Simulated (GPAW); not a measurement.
Records of electronic-structure calculations.

```
! title: How the form of the self-energy moves the gap of Sr2GaSbO6 (I4/m)
! method: DFT, LDA, plane waves, PAW (and 1 further level or step)
! program: GPAW 26.7.0
! settings of one run: cutoff 600 eV, GPAW PAW setups 1.2.1 data release, 4×4×4 k-mesh, nbands 160
! cost: 4 runs, 24 min in all on 8 MPI ranks of Arm Neoverse V2, shared host (the runs of this entry)
! notes: The cell and positions are those that the Materials Project relaxed with its own functionals (PBE, PBE+U or r2SCAN), kept fixed. Limits: no spin-orbit coupling. Bands and cutoff are finite, so the gap is not at the basis limit. The miss can reach some tenths of an eV and take either sign; the mesh is an error of its own.
! G0W0, Godby-Needs plasmon pole: 2.897 eV
! G0W0, full frequency, Hilbert transform: 2.844 eV
! G0W0, multipole: 2.864 eV
! known limits: not at the basis limit; no spin-orbit coupling
CELL_PARAMETERS angstrom
-2.79729 2.79729 4.05299
2.79729 -2.79729 4.05299
2.79729 2.79729 -4.05299
ATOMIC_POSITIONS crystal
Sr 0.75000 0.25000 0.50000
Sr 0.25000 0.75000 0.50000
Ga 0.00000 0.00000 0.00000
Sb 0.50000 0.50000 0.00000
O 0.79195 0.70861 0.50056
O 0.29139 0.79195 0.08333
O 0.70861 0.20805 0.91667
O 0.20805 0.29139 0.49944
O 0.74791 0.74791 0.00000
O 0.25209 0.25209 0.00000
```

[Paths, hosts, dates, memory and timing lines, banners, echoed tables and standing remarks are left out of the program output.]

[Logs are printed without paths, hosts, clocks, repeated set-up lines and the standing remarks that a program may print on its own settings, such as how far it seeks lower states.]

[Runs of the session that timed out or met a known fault of the program may be left out.]

[Hosts, paths, dates, database ids (printed as entryN), source tags and the programs' standing remarks are cut or masked in the printed files.]
